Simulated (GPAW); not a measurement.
Cu2S (C2/c) has these Cu sites:
A. atom 1: 2 S at 2.25 Å and 1 S at 2.36 Å (distorted trigonal planar, site symmetry 2), then 2 Cu at 2.56 Å and 2 Cu at 2.77 Å
B. atom 3: 2 S at 2.17 Å (linear, site symmetry -1), then 2 Cu at 2.56 Å and 2 Cu at 2.77 Å

Their Cu K edges were computed (GPAW, LDA, excited-electron core hole (neutral cell), 18-atom cell with 6.8 Å between holes, 3×3×3 k points, dipole transitions, Gaussian full width 1.55 eV up to 4 eV, rising linearly to 3.5 eV at 25 eV) and are given in random order.

On one photon-energy scale, from the lowest onset; each scaled to a mean of 1 over its first 20 eV.

```
E (eV)  spectrum 1  spectrum 2
  -2.0        0.00        0.00
  -1.0        0.03        0.05
   0.0        0.31        0.31
   1.0        0.72        0.48
   2.0        1.08        0.58
   3.0        1.07        0.72
   4.0        0.90        0.73
   5.0        0.74        0.89
   6.0        0.78        1.17
   7.0        0.85        1.35
   8.0        0.93        1.15
   9.0        1.09        1.13
  10.0        1.25        1.22
  11.0        1.20        1.14
  12.0        1.15        1.06
  13.0        1.11        1.06
  14.0        1.09        1.07
  15.0        1.13        1.10
  16.0        1.10        1.11
  17.0        0.99        1.06
  18.0        0.95        1.06
  19.0        0.98        1.11
  20.0        1.02        1.12
  21.0        1.03        1.08
  22.0        1.06        1.02
  23.0        1.09        0.98
  24.0        1.13        1.00
  25.0        1.15        1.07
  26.0        1.14        1.14
  27.0        1.10        1.16
  28.0        1.05        1.11
  29.0        0.98        1.02
  30.0        0.94        0.97
  31.0        0.93        0.95
```

Which spectrum belongs to which site?

Spectrum 1 is B (onset at +0.17 eV, maxima 2.2 eV (1.13), 10.0 eV (1.25), 15.0 eV (1.14) and 25.0 eV (1.15) above its own zero). Spectrum 2 is A (onset at +0.00 eV, maxima 7.0 eV (1.35), 10.0 eV (1.22) and 26.8 eV (1.16) above its own zero).

Wall times of the underlying runs (GPAW, LDA, Cu2S, cutoff 430 eV), all on 4 MPI ranks of Intel Xeon 6975P-C (Granite Rapids), shared host:

| run | atoms | k-mesh | spectrum's k-mesh | empty bands | core hole | runs | wall time |
| --- | --- | --- | --- | --- | --- | --- | --- |
| SCF | 6 | 7×7×4 | – | – | – | 1 | 23 s |
| core-level spectrum | 18 | 3×3×3 | 3×3×3 | 176 | XCH | 2 | 2.1 min each |

[Banner, clock and machine lines of the logs are left out without a mark of their own.]

[Logs are printed without paths, hosts, clocks, repeated set-up lines and the standing remarks that a program may print on its own settings, such as how far it seeks lower states.]

[Hosts, paths, dates, database ids (printed as entryN), source tags and the programs' standing remarks are cut or masked in the printed files.]

[Lists of maxima count a maximum above −3 eV only where it reaches 4 % of the highest in the window and stands out from its surroundings by 2 % of it (1.5 % where it reaches 55 %); shoulders and weaker maxima are passed over, and of the rest the first, up to two pre-edge ones and the few strongest are named.]
